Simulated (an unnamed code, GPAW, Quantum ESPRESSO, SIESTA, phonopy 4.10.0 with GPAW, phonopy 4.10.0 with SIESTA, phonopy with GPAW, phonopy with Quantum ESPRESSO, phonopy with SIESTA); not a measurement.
# CdS (Greenockite): modes at Γ in several programs, part 2 of 2

Wanted: relaxed cell and Γ modes of CdS (Greenockite), from more than one program.

Quantum ESPRESSO 7.5; DFT LDA, scalar-relativistic, plane waves, JTH PAW pseudopotentials (first level; the others are named where they enter).

So far, highest optical zone-centre mode (no LO-TO term) (cm⁻¹): step 5 (from forces to phonons, Quantum ESPRESSO LDA (own cell)) 309.

The database entry behind the starting cell differs from later determinations by our own check (about 0.35 % long), so it need not match the best structure at ambient conditions.

## (8) Force constants by phonopy, GPAW LDA (own cell)

Level of this step: DFT LDA, scalar-relativistic, plane waves, GPAW PAW setups (phonopy 4.10.0 with GPAW).

Input file phonons.py:

```python
import numpy as np
import phonopy

ph = phonopy.load('phonopy_disp.yaml', produce_fc=False, is_nac=False)
f = np.load('forces.npy')
ph.forces = f - f.mean(axis=1, keepdims=True)
ph.produce_force_constants()
ph.symmetrize_force_constants()
ph.run_qpoints([[0, 0, 0]])
print('THz', np.round(ph.qpoints.frequencies[0], 3))
ph.set_irreps([0, 0, 0], degeneracy_tolerance=0.05)
ph.show_irreps()
```

Launch:

```sh
$ python phonons.py
```

The log of the run:

```text
THz [-0.    -0.     0.     1.259  1.259  4.113  7.234  7.442  7.442  7.843
  7.843  9.241]

-------------------------------
  Irreducible representations
-------------------------------
q-point: [0. 0. 0.]
Point group: 6mm
Point group at q-point: 6mm

Original rotation matrices:

     1         2         3         4         5         6
 --------  --------  --------  --------  --------  --------
  1  0  0   1 -1  0   0 -1  0  -1  0  0  -1  1  0   0  1  0
  0  1  0   1  0  0   1 -1  0   0 -1  0  -1  0  0  -1  1  0
  0  0  1   0  0  1   0  0  1   0  0  1   0  0  1   0  0  1

     7         8         9        10        11        12
 --------  --------  --------  --------  --------  --------
  0  1  0   1  0  0   1 -1  0   0 -1  0  -1  0  0  -1  1  0
  1  0  0   1 -1  0   0 -1  0  -1  0  0  -1  1  0   0  1  0
  0  0  1   0  0  1   0  0  1   0  0  1   0  0  1   0  0  1

Transformation matrix:

 1.000  0.000  0.000
 0.000  1.000  0.000
 0.000  0.000  1.000

Rotation matrices after transformation matrix:

     E        C6        C3        C2        C3        C6
 --------  --------  --------  --------  --------  --------
  1  0  0   1 -1  0   0 -1  0  -1  0  0  -1  1  0   0  1  0
  0  1  0   1  0  0   1 -1  0   0 -1  0  -1  0  0  -1  1  0
  0  0  1   0  0  1   0  0  1   0  0  1   0  0  1   0  0  1

    sgd       sgv       sgd       sgv       sgd       sgv
 --------  --------  --------  --------  --------  --------
  0  1  0   1  0  0   1 -1  0   0 -1  0  -1  0  0  -1  1  0
  1  0  0   1 -1  0   0 -1  0  -1  0  0  -1  1  0   0  1  0
  0  0  1   0  0  1   0  0  1   0  0  1   0  0  1   0  0  1

Character table:

  1 (  -0.000): Not found. Try adjusting tolerance value in IRREPS.
    ( 3,   0.0) ( 2,   0.0) ( 0,   0.0) ( 1, 180.0) ( 0,   0.0) ( 2,   0.0)
    ( 1,   0.0) ( 1,   0.0) ( 1,   0.0) ( 1,   0.0) ( 1,   0.0) ( 1,   0.0)

  4 (   1.259): E2
    ( 2,   0.0) ( 1, 180.0) ( 1, 180.0) ( 2,   0.0) ( 1, 180.0) ( 1, 180.0)
    ( 0,   0.0) ( 0,   0.0) ( 0,   0.0) ( 0,   0.0) ( 0,   0.0) ( 0,   0.0)

  6 (   4.113): B1
    ( 1,   0.0) ( 1, 180.0) ( 1,   0.0) ( 1, 180.0) ( 1,   0.0) ( 1, 180.0)
    ( 1, 180.0) ( 1,   0.0) ( 1, 180.0) ( 1,   0.0) ( 1, 180.0) ( 1,   0.0)

  7 (   7.234): A1
    ( 1,   0.0) ( 1,   0.0) ( 1,   0.0) ( 1,   0.0) ( 1,   0.0) ( 1,   0.0)
    ( 1,   0.0) ( 1,   0.0) ( 1,   0.0) ( 1,   0.0) ( 1,   0.0) ( 1,   0.0)

  8 (   7.442): E1
    ( 2,   0.0) ( 1,   0.0) ( 1, 180.0) ( 2, 180.0) ( 1, 180.0) ( 1,   0.0)
    ( 0,   0.0) ( 0,   0.0) ( 0,   0.0) ( 0,   0.0) ( 0,   0.0) ( 0,   0.0)

 10 (   7.843): E2
    ( 2,   0.0) ( 1, 180.0) ( 1, 180.0) ( 2,   0.0) ( 1, 180.0) ( 1, 180.0)
    ( 0,   0.0) ( 0,   0.0) ( 0,   0.0) ( 0,   0.0) ( 0,   0.0) ( 0,   0.0)

 12 (   9.241): B1
    ( 1,   0.0) ( 1, 180.0) ( 1,   0.0) ( 1, 180.0) ( 1,   0.0) ( 1, 180.0)
    ( 1, 180.0) ( 1,   0.0) ( 1, 180.0) ( 1,   0.0) ( 1, 180.0) ( 1,   0.0)
```

Worked out from the results:

```
highest optical zone-centre mode (no LO-TO term) : 308.2 cm⁻¹
lowest optical zone-centre mode                  : 41.99 cm⁻¹
```

No LO-TO term; unit eigenvectors of the mass-weighted matrix. The modes at Γ (shares of kinetic energy by element, %):

```
mode  frequency (cm⁻¹)  Cd %  S %
   1               0.0    78   22
   2               0.0    78   22
   3               0.0    78   22
   4              42.0    83   17
   5              42.0    83   17
   6             137.2    97    3
   7             241.3    22   78
   8             248.2    22   78
   9             248.2    22   78
  10             261.6    17   83
  11             261.6    17   83
  12             308.2     3   97
```

The highest optical mode goes from 308.5 cm⁻¹ in the first level to 308.2 cm⁻¹, in a cell 0.1 % smaller.

## (9) Side by side: Quantum ESPRESSO LDA JTH PAW 40 (own cell) and GPAW LDA 600 (own cell)

Modes are matched by rank at each shared wavevector, so modes of unlike symmetry can be paired where their order differs.

Worked out from the results:

```yaml
root_mean_square_difference: 0.48 cm⁻¹
largest_difference: 0.8 cm⁻¹
```

Mode numbers are those of the first run; the acoustic modes at Γ are left out. Frequencies side by side, by row:

```
q (reciprocal lattice)  mode  Quantum ESPRESSO LDA JTH PAW 40 (own cell) (cm⁻¹)  GPAW LDA 600 (own cell) (cm⁻¹)
                 0 0 0     4                                              41.19                           41.99
                 0 0 0     5                                              41.19                           41.99
                 0 0 0     6                                              137.4                           137.2
                 0 0 0     7                                              241.4                           241.3
                 0 0 0     8                                              248.5                           248.2
                 0 0 0     9                                              248.5                           248.2
                 0 0 0    10                                              262.1                           261.6
                 0 0 0    11                                              262.1                           261.6
                 0 0 0    12                                              308.5                           308.2
```

The largest difference on the solved modes is 0.80 cm⁻¹, 0.26 % of the first level's highest frequency.

## (10) Relaxing the cell, SIESTA LDA DZP

A level has its own equilibrium cell, which is sought here; levels that aren't relaxed below take the first one's cell. Strictly confined atomic orbitals (DZP) keep the basis small; forces then carry an error of the basis and a ripple from the real-space grid.

This step: DFT LDA, numerical atomic orbitals (DZP), PseudoDojo norm-conserving pseudopotentials converted to PSML (SIESTA 5.4.2).

Input file relax.py:

```python
import os
import numpy as np
from ase.io import read, write
from ase.units import Rydberg
from ase.calculators.siesta import Siesta
from ase.calculators.siesta.parameters import Species
from ase.constraints import FixSymmetry
from ase.optimize import BFGS
from ase.filters import FrechetCellFilter

def calculator(label):
    return Siesta(label='siesta', directory=label, command='mpirun -n 4 siesta < PREFIX.fdf > PREFIX.out', xc='PW92', basis_set='DZP',
                  energy_shift=0.005 * Rydberg, mesh_cutoff=800 * Rydberg, spin='non-polarized', pseudo_path=os.path.abspath('pseudo'), symlink_pseudos=True,
                  species=[Species(symbol=e, basis_set='DZP', pseudopotential=e + '.psml') for e in ['Cd', 'S']],
                  fdf_arguments={'kgrid.MonkhorstPack': ['9 0 0 0.0', '0 9 0 0.0', '0 0 4 0.0'], 'SCF.DM.Tolerance': 1e-6, 'MaxSCFIterations': 200, 'SCF.MustConverge': True,
                                 'ElectronicTemperature': '0.01 eV', 'SCF.Mixer.Weight': 0.2, 'SCF.Mixer.History': 8, 'Diag.ParallelOverK': True,
                                 'Grid.CellSampling': ['0.5 0.5 0.0', '0.5 0.0 0.5', '0.0 0.5 0.5']})

atoms = read('POSCAR')
atoms.set_constraint(FixSymmetry(atoms, symprec=1e-3))
atoms.calc = calculator('relax')
opt = BFGS(FrechetCellFilter(atoms), trajectory='relax.traj')
if not opt.run(fmax=0.002, steps=80):
    raise RuntimeError('relaxation not converged')
print('cell', atoms.cell.cellpar().round(4), 'volume per atom', round(atoms.get_volume() / len(atoms), 4))
```

Input file POSCAR:

```
Cd S 
 1.0000000000000000
     4.0701062700337385    0.0000000000000000    0.0000000000000000
    -2.0350531100168694    3.5248154403853009    0.0000000000000000
     0.0000000000000000    0.0000000000000000    6.6330952999999999
 Cd  S  
   2   2
Direct
  0.3333333333333333  0.6666666666666666 -0.0005322000000000
  0.6666666666666666  0.3333333333333333  0.4994678000000001
  0.3333333333333333  0.6666666666666666  0.3755322000000000
  0.6666666666666666  0.3333333333333333  0.8755322000000000
```

Launch:

```sh
$ python relax.py
```

The log of the run:

```text
[clock times left out]
Step          Energy          fmax
BFGS:    0   -10141.721391        0.048848
BFGS:    1   -10141.721434        0.044354
BFGS:    2   -10141.721621        0.009092
[...]
BFGS:    8   -10141.721729        0.002606
BFGS:    9   -10141.721730        0.000544
cell [  4.0724   4.0724   6.6082  90.      90.     120.    ] volume per atom 23.7281
```

Relaxation path:

```
step  energy less that of the first step (eV)  largest force (eV/Å)  volume (Å³)
   1                                   0.0000                0.0023        95.16
   2                                   0.0000                0.0029        95.13
   3                                  -0.0002                0.0071        94.88
   4                                  -0.0002                0.0066        94.87
   5                                  -0.0003                0.0037        94.83
   6                                  -0.0003                0.0063        94.86
   7                                  -0.0003                0.0067        94.90
   8                                  -0.0003                0.0046        94.92
   9                                  -0.0003                0.0010        94.92
  10                                  -0.0003                0.0002        94.91
```

```
conventional cell, symmetrised  before  after  change
                         a (Å)   4.070  4.072  +0.1 %
                         b (Å)   4.070  4.072  +0.1 %
                         c (Å)   6.633  6.608  -0.4 %
              volume (Å³/atom)   23.79  23.73  -0.3 %
```

Final coordinates:

```
CELL_PARAMETERS angstrom
4.07243 0.00000 0.00000
-2.03622 3.52683 0.00000
0.00000 0.00000 6.60823
ATOMIC_POSITIONS crystal
Cd 0.33333 0.66667 0.99892
Cd 0.66667 0.33333 0.49892
S 0.33333 0.66667 0.37607
S 0.66667 0.33333 0.87607
```

Worked out from the results:

- volume per atom: 23.73 Å³

Its volume is 0.3 % below that of the first level.

## (11) Displaced cells, SIESTA LDA DZP (own cell)

Input file forces.py:

```python
import os
import numpy as np
from ase.io import read, write
from ase.units import Rydberg
from ase.calculators.siesta import Siesta
from ase.calculators.siesta.parameters import Species
from glob import glob

def calculator(label):
    return Siesta(label='siesta', directory=label, command='mpirun -n 4 siesta < PREFIX.fdf > PREFIX.out', xc='PW92', basis_set='DZP',
                  energy_shift=0.005 * Rydberg, mesh_cutoff=800 * Rydberg, spin='non-polarized', pseudo_path=os.path.abspath('pseudo'), symlink_pseudos=True,
                  species=[Species(symbol=e, basis_set='DZP', pseudopotential=e + '.psml') for e in ['Cd', 'S']],
                  fdf_arguments={'kgrid.MonkhorstPack': ['9 0 0 0.0', '0 9 0 0.0', '0 0 4 0.0'], 'SCF.DM.Tolerance': 1e-6, 'MaxSCFIterations': 200, 'SCF.MustConverge': True,
                                 'ElectronicTemperature': '0.01 eV', 'SCF.Mixer.Weight': 0.2, 'SCF.Mixer.History': 8, 'Diag.ParallelOverK': True,
                                 'Grid.CellSampling': ['0.5 0.5 0.0', '0.5 0.0 0.5', '0.0 0.5 0.5']})

forces = []
for name in sorted(glob('POSCAR-*')):
    atoms = read(name, format='vasp')
    atoms.calc = calculator(name.replace('POSCAR', 'disp'))
    forces.append(atoms.get_forces())
    print(name, 'energy', round(atoms.get_potential_energy(), 6), 'eV  largest force', round(float(abs(forces[-1]).max()), 5), 'eV/A', flush=True)
np.save('forces.npy', np.array(forces))
```

Input file POSCAR:

```
Cd S 
 1.0000000000000000
     4.0724319112109129    0.0000000000000000    0.0000000000000000
    -2.0362159306054570    3.5268295047248213    0.0000000000000000
     0.0000000000000000    0.0000000000000000    6.6082278999999993
 Cd  S  
   2   2
Direct
  0.3333333333333334  0.6666666666666667 -0.0010777000000000
  0.6666666666666666  0.3333333333333334  0.4989223000000000
  0.3333333333333334  0.6666666666666667  0.3760674999999999
  0.6666666666666666  0.3333333333333334  0.8760674999999999
```

Input file displace.py:

```python
import phonopy
from phonopy.interface.calculator import read_crystal_structure, write_supercells_with_displacements

cell, info = read_crystal_structure('POSCAR', interface_mode='vasp')
ph = phonopy.Phonopy(cell, supercell_matrix=[1, 1, 1], primitive_matrix='P')
ph.generate_displacements(distance=0.02)
write_supercells_with_displacements('vasp', ph.supercell, ph.supercells_with_displacements)
ph.save('phonopy_disp.yaml')
print(len(ph.supercells_with_displacements), 'displaced supercells of', len(ph.supercell), 'atoms')
```

Launch:

```sh
$ python displace.py
$ python forces.py
```

The log of the run:

```text
POSCAR-001 energy -10141.720208 eV  largest force 0.13998 eV/A
POSCAR-002 energy -10141.720236 eV  largest force 0.13227 eV/A
POSCAR-003 energy -10141.720101 eV  largest force 0.14435 eV/A
POSCAR-004 energy -10141.720074 eV  largest force 0.1522 eV/A
```

Numbers from this step:

| Quantity | Value |
| --- | --- |
| net force left over, by displaced cell | 1.70e-4, 1.10e-4, 2.50e-4, 2.60e-4 eV/Å |

The largest force components lie between 0.13 and 0.15 eV/Å.

## (12) Force constants by phonopy, SIESTA LDA DZP (own cell)

phonons.py is that of step 8.

Launch:

```sh
$ python phonons.py
```

The log of the run:

```text
THz [-0.    -0.     0.     1.269  1.269  4.361  7.703  7.928  7.928  8.265
  8.265  9.443]

-------------------------------
  Irreducible representations
-------------------------------
q-point: [0. 0. 0.]
Point group: 6mm
Point group at q-point: 6mm

Original rotation matrices:

     1         2         3         4         5         6
 --------  --------  --------  --------  --------  --------
  1  0  0   1 -1  0   0 -1  0  -1  0  0  -1  1  0   0  1  0
  0  1  0   1  0  0   1 -1  0   0 -1  0  -1  0  0  -1  1  0
  0  0  1   0  0  1   0  0  1   0  0  1   0  0  1   0  0  1

     7         8         9        10        11        12
 --------  --------  --------  --------  --------  --------
[...]
Transformation matrix:

 1.000  0.000  0.000
 0.000  1.000  0.000
 0.000  0.000  1.000

Rotation matrices after transformation matrix:

     E        C6        C3        C2        C3        C6
 --------  --------  --------  --------  --------  --------
[...]
sgd       sgv       sgd       sgv       sgd       sgv
 --------  --------  --------  --------  --------  --------
[...]
1  0  0   1 -1  0   0 -1  0  -1  0  0  -1  1  0   0  1  0
  0  0  1   0  0  1   0  0  1   0  0  1   0  0  1   0  0  1

Character table:

  1 (  -0.000): Not found. Try adjusting tolerance value in IRREPS.
    ( 3,   0.0) ( 2,   0.0) ( 0,   0.0) ( 1, 180.0) ( 0,   0.0) ( 2,   0.0)
    ( 1,   0.0) ( 1,   0.0) ( 1,   0.0) ( 1,   0.0) ( 1,   0.0) ( 1,   0.0)

  4 (   1.269): E2
    ( 2,   0.0) ( 1, 180.0) ( 1, 180.0) ( 2,   0.0) ( 1, 180.0) ( 1, 180.0)
[...]
6 (   4.361): B1
[...]
7 (   7.703): A1
[...]
8 (   7.928): E1
[...]
10 (   8.265): E2
[...]
12 (   9.443): B1
    ( 1,   0.0) ( 1, 180.0) ( 1,   0.0) ( 1, 180.0) ( 1,   0.0) ( 1, 180.0)
    ( 1, 180.0) ( 1,   0.0) ( 1, 180.0) ( 1,   0.0) ( 1, 180.0) ( 1,   0.0)
```

Numbers from this step:

```
highest optical zone-centre mode (no LO-TO term) : 315.0 cm⁻¹
lowest optical zone-centre mode                  : 42.33 cm⁻¹
```

No LO-TO term; unit eigenvectors of the mass-weighted matrix. Modes at Γ, with each element's share of the kinetic energy:

```
mode  frequency (cm⁻¹)  Cd %  S %
   1               0.0    78   22
   2               0.0    78   22
   3               0.0    78   22
   4              42.3    82   18
   5              42.3    82   18
   6             145.5    96    4
   7             256.9    22   78
   8             264.5    22   78
   9             264.5    22   78
  10             275.7    18   82
  11             275.7    18   82
  12             315.0     4   96
```

The highest optical mode goes from 309 cm⁻¹ in the first level to 315 cm⁻¹, in a cell 0.3 % smaller, which alone would push it that way.

## (13) The two compared: Quantum ESPRESSO LDA JTH PAW 40 (own cell) and SIESTA LDA DZP (own cell)

Modes are paired by rank here, not by symmetry.

Worked out from the results:

| Item | Value |
| --- | --- |
| root-mean-square difference | 11.67 cm⁻¹ |
| largest difference | 15.93 cm⁻¹ |

Mode numbers are those of the first run; the acoustic modes at Γ are left out. Frequencies side by side, by row:

```
q (reciprocal lattice)  mode  Quantum ESPRESSO LDA JTH PAW 40 (own cell) (cm⁻¹)  SIESTA LDA DZP (own cell) (cm⁻¹)
                 0 0 0     4                                              41.19                             42.33
                 0 0 0     5                                              41.19                             42.33
                 0 0 0     6                                              137.4                             145.5
                 0 0 0     7                                              241.4                             256.9
                 0 0 0     8                                              248.5                             264.5
                 0 0 0     9                                              248.5                             264.5
                 0 0 0    10                                              262.1                             275.7
                 0 0 0    11                                              262.1                             275.7
                 0 0 0    12                                              308.5                               315
```

The largest difference on the solved modes is 15.9 cm⁻¹, 5.2 % of the first level's highest frequency, between 249 and 264 cm⁻¹ as paired by rank.

## (14) All levels side by side

Results are set side by side.

Optical modes at the zone centre, no LO-TO term. Levels:

```
                                     level  volume (Å³/atom)  highest (cm⁻¹)  median (cm⁻¹)  lowest optical (cm⁻¹)  imaginary modes
Quantum ESPRESSO LDA JTH PAW 40 (own cell)             23.79           308.5          248.5                   41.2                0
                   GPAW LDA 600 (own cell)             23.77           308.2          248.2                     42                0
                 SIESTA LDA DZP (own cell)             23.73             315          264.5                   42.3                0
```

The highest mode spans 308.2 to 315.0 cm⁻¹ over the rows.

## (15) What came out

```
space group after relaxation                                                : P6_3mc
highest and lowest optical mode, Quantum ESPRESSO LDA JTH PAW 40 (own cell) : 308 and 41 cm⁻¹
highest and lowest optical mode, GPAW LDA 600 (own cell)                    : 308 and 42 cm⁻¹
highest and lowest optical mode, SIESTA LDA DZP (own cell)                  : 315 and 42 cm⁻¹
highest optical zone-centre mode (no LO-TO term) (first level)              : 308.5 cm⁻¹
```

**Reading.** With Quantum ESPRESSO LDA the optical modes of CdS (Greenockite) at the zone centre run from 41 to 309 cm⁻¹, so it is stable at Γ. Without the LO-TO term the highest polar mode is the transverse one. Each in its own relaxed cell, GPAW LDA 600 misses Quantum ESPRESSO LDA JTH PAW 40 by 0.16 %, and SIESTA LDA DZP, the farthest, misses it by 3.8 % of its highest frequency (root mean square). GPAW LDA 600 (own cell) and SIESTA LDA DZP (own cell) stand 3.9 % apart by the same measure. Where modes are paired by rank, a crossing of modes can hide larger changes than these shares show. No row of the table has an imaginary mode at the zone centre; other wavevectors were not solved. No LO-TO term was added to the displaced-cell results, so polar modes near Γ lack their splitting. These are harmonic frequencies at zero temperature: anharmonic shifts and linewidths and thermal expansion are left out. The unnamed code's run uses PAW files made for PBE under another functional.

[Host names and launcher messages were left out of these logs when they were recorded.]

[Logs are printed without paths, hosts, clocks, repeated set-up lines and the standing remarks that a program may print on its own settings, such as how far it seeks lower states.]

[Hosts, paths, dates, database ids (printed as entryN), source tags and the programs' standing remarks are cut or masked in the printed files.]
